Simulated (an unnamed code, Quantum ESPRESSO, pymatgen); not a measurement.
# SiO2 (Cristobalite): relaxed cells against the measured structure, part 2 of 2

A determination of SiO2 (Cristobalite) (doi:10.1063/1.334545, 1985; from the Crystallography Open Database) has the symmetry P4_12_12 by its coordinates and, in the standard setting, a = 4.9709 Å, c = 6.9278 Å, at 296 K. Of 3 other database entries left by a screen for date, conditions and known doubts (one for each paper, copies merged, outliers from papers on other subjects dropped), 2 agree within 0.3 % on the edges; their volumes differ by 0.0 to +0.7 %. The database also has entries of this formula in P4_2/mnm, P3_221 and C2/c, which weren't examined. The calculations give a static lattice, without the thermal and zero-point expansion that the measured cell holds, so a cell somewhat smaller than measured can be the better one. How near does each level of theory come, and at what cost?

Plane-wave DFT relaxations.

So far, conv a (Å): step 2 (PBE, the base run) 5.08; step 3 (PBE (QE, GBRV)) 5.07.

## (4) PBE-D4

Level of this step: DFT, PBE-D4, plane waves, PAW files of the set soft_1, scalar-relativistic, no spin, cell and ions relaxed at zero pressure, no thermal or zero-point expansion; PAW set soft_1 (unnamed code).

Semilocal functionals miss long-range dispersion, so an attractive term is added, which should shrink the cell. D4 scales its coefficients with the atomic charges, which D3 doesn't.

input.yaml reads:

```yaml
crystal:
  lattice:
    - [4.9709, 0.0, 0.0]
    - [0.0, 4.9709, 0.0]
    - [0.0, 0.0, 6.9278]
  atoms:
    - { symbol: Si, position: [0.3005, 0.3005, 0.0] }
    - { symbol: Si, position: [0.1995, 0.8005, 0.25] }
    - { symbol: Si, position: [0.6995, 0.6995, 0.5] }
    - { symbol: Si, position: [0.8005, 0.1995, 0.75] }
    - { symbol: O, position: [0.2392, 0.1037, 0.1786] }
    - { symbol: O, position: [0.3963, 0.7392, 0.4286] }
    - { symbol: O, position: [0.7608, 0.8963, 0.6786] }
    - { symbol: O, position: [0.6037, 0.2608, 0.9286] }
    - { symbol: O, position: [0.7392, 0.3963, 0.5714] }
    - { symbol: O, position: [0.8963, 0.7608, 0.3214] }
    - { symbol: O, position: [0.2608, 0.6037, 0.0714] }
    - { symbol: O, position: [0.1037, 0.2392, 0.8214] }
kpoints:
  mp_grid: { grid: [6, 6, 4] }
scf:
  occupations: { method: fermi_dirac, width: 0.05 }
hamiltonian:
  xc: pbe
  pseudopotentials: { kind: paw, paw: { folder: soft_1 } }
  dispersion: d4
relax:
  f_tol: 0.01
  max_steps: 60
  cell: { stress_tol: 0.02 }
output:
  forces: true
  stress: true
```

Run with:

```console
dft run input.yaml --threads 4 --pin off --max-ram 8192MiB --backend cpu --events-out ev --progress --plain --runs-dir out
```

Numbers of over 12 decimals in the logs are rounded to 6 here.

Output:

```text
[...]
Crystal: 12 atoms, lattice volume = 171.185 Å³
Basis set: ecut = 420 eV, 3363 PW (Γ), exchange–correlation on 72×72×96 points (8 copies of the dense FFT grid, shifted against one another)
Bands: 44, of which v1, the nominal top of the filled ones, is band 32 counted from 1 (31 counted from 0)
Symmetry: 8 space group operations
[...]
k-points: 30 of 144 (time reversal used)
[...]
- { symbol: O, position: [0.234288, 0.127103, 0.190829] }
    - { symbol: O, position: [0.372897, 0.734288, 0.440829] }
    - { symbol: O, position: [0.765712, 0.872897, 0.690829] }
    - { symbol: O, position: [0.627103, 0.265712, 0.940829] }
    - { symbol: O, position: [0.734288, 0.372897, 0.559171] }
    - { symbol: O, position: [0.872897, 0.765712, 0.309171] }
    - { symbol: O, position: [0.265712, 0.627103, 0.059171] }
    - { symbol: O, position: [0.127103, 0.234288, 0.809171] }
[key lines of the parts left out:]
SCF converged after 5 iterations
Free energy (F): -7098.183438 eV
Fermi energy:    4.573256 eV
P = ⅓ Tr σ = -0.0160 GPa (-0.160 kbar)
```

It took 25 s on 4 threads of AMD EPYC 9B14 (Zen 4), shared host; peak memory 0.61 GiB; 95 s of CPU time.

Conventional cell: a = 4.9330 Å (-0.76 %), c = 6.7932 Å (-1.94 %); volume 13.776 Å³ an atom.

PBE-D4: volume error -3.4 %, against +7.1 % for PBE; the edges move by 4.30 % at most.

## (5) r2SCAN-D4

r2SCAN-D4 changes the functional and adds a dispersion term at once. The cutoff is 500 eV.

input.yaml: that of step 4 with these lines changed.

```diff
@@ -23,3 +23,3 @@
 hamiltonian:
-  xc: pbe
+  xc: r2scan
   pseudopotentials: { kind: paw, paw: { folder: soft_1 } }
```

Output:

```text
[...]
Crystal: 12 atoms, lattice volume = 171.185 Å³
Basis set: ecut = 500 eV, 4317 PW (Γ), exchange–correlation on 160×160×216 points (64 copies of the dense FFT grid, shifted against one another)
Bands: 44, of which v1, the nominal top of the filled ones, is band 32 counted from 1 (31 counted from 0)
Symmetry: 8 space group operations
[...]
- { symbol: O, position: [0.235326, 0.122697, 0.188034] }
    - { symbol: O, position: [0.377303, 0.735326, 0.438034] }
    - { symbol: O, position: [0.764674, 0.877303, 0.688034] }
    - { symbol: O, position: [0.622697, 0.264674, 0.938034] }
    - { symbol: O, position: [0.735326, 0.377303, 0.561966] }
    - { symbol: O, position: [0.877303, 0.764674, 0.311966] }
    - { symbol: O, position: [0.264674, 0.622697, 0.061966] }
    - { symbol: O, position: [0.122697, 0.235326, 0.811966] }
[key lines of the parts left out:]
SCF converged after 6 iterations
Free energy (F): -7121.084901 eV
Fermi energy:    4.546744 eV
P = ⅓ Tr σ = 0.0063 GPa (0.063 kbar)
```

It took 38 s on 4 threads; peak memory 0.92 GiB; 2.5 min of CPU time.

The PAW files were generated with PBE; the program regenerates their frozen core for this functional.

Conventional cell: a = 4.9178 Å (-1.07 %), c = 6.7889 Å (-2.01 %); volume 13.682 Å³ an atom.

r2SCAN-D4: volume error -4.1 %, against +7.1 % for PBE; the edges move by 4.36 % at most.

## (6) Side by side

```csv
run,Δa (%),Δc (%),c/a,ΔV (%),largest atom shift from the start (Å),wall time
PBE,+2.25,+2.46,1.3965,+7.1,0.059,36 s
"PBE (QE, GBRV)",+1.97,+2.04,1.3946,+6.1,0.035,-
PBE-D4,-0.76,-1.94,1.3771,-3.4,0.144,25 s
r2SCAN-D4,-1.07,-2.01,1.3805,-4.1,0.115,38 s
```

The measured c/a is 1.3937. Shifts are changes of fractional coordinates times the final cell. The unnamed code times are on 4 threads of AMD EPYC 9B14 (Zen 4), shared host.

## (7) Outcome

```json
{
  "measured volume": "14.265 Å³ an atom",
  "range over the levels shown, base settings": "-4.1 to +7.1 %",
  "a, PBE-D4": "4.9330 Å (measured 4.9709 Å)",
  "c, PBE-D4": "6.7932 Å (measured 6.9278 Å)"
}
```

What this shows: Among the levels shown here at base settings, second runs of a level in another program or with other potentials apart, nearest the measured volume is PBE-D4 (-3.4 %) and furthest PBE (+7.1 %). Thermal and zero-point motion add to the measured volume, from a few tenths of a percent in stiff or open networks to a few percent in soft salts, soft metals and crystals of the lightest elements, and a static lattice lacks it, so the fair target lies somewhat below the measured value, by an amount that wasn't calculated. The other entries differ from the reference by up to 0.7 % in volume. The order among levels that lie close together is therefore not settled, and convergence was looked at for the base level at most. Dispersion changes the volume by -10.6 points in PBE-D4. PBE (QE, GBRV) lands -1.0 points from the PBE run in the unnamed code (single edges by up to 0.4 %); the session doesn't test why, and the cutoff of that run wasn't checked. The error isn't isotropic: the best volume hides -1.9 % on c and -0.8 % on a. No denser mesh or higher cutoff was run at the base level, so convergence in that isn't shown. Among the unnamed-code levels shown, wall times run from 25 s (PBE-D4) to 38 s (r2SCAN-D4); they depend on the number of relaxation steps and on a shared host as well as on the functional. The series held 2 more runs that this account leaves out, of which 1 used unsound settings on purpose. Their results may lie outside the ranges given here.

[Logs are printed without paths, hosts, clocks, repeated set-up lines and the standing remarks that a program may print on its own settings, such as how far it seeks lower states.]

[Hosts, paths, dates, database ids (printed as entryN), source tags and the programs' standing remarks are cut or masked in the printed files.]

[Quantum ESPRESSO's closing line is left out.]

[This study's Quantum ESPRESSO runs used version 7.5.]
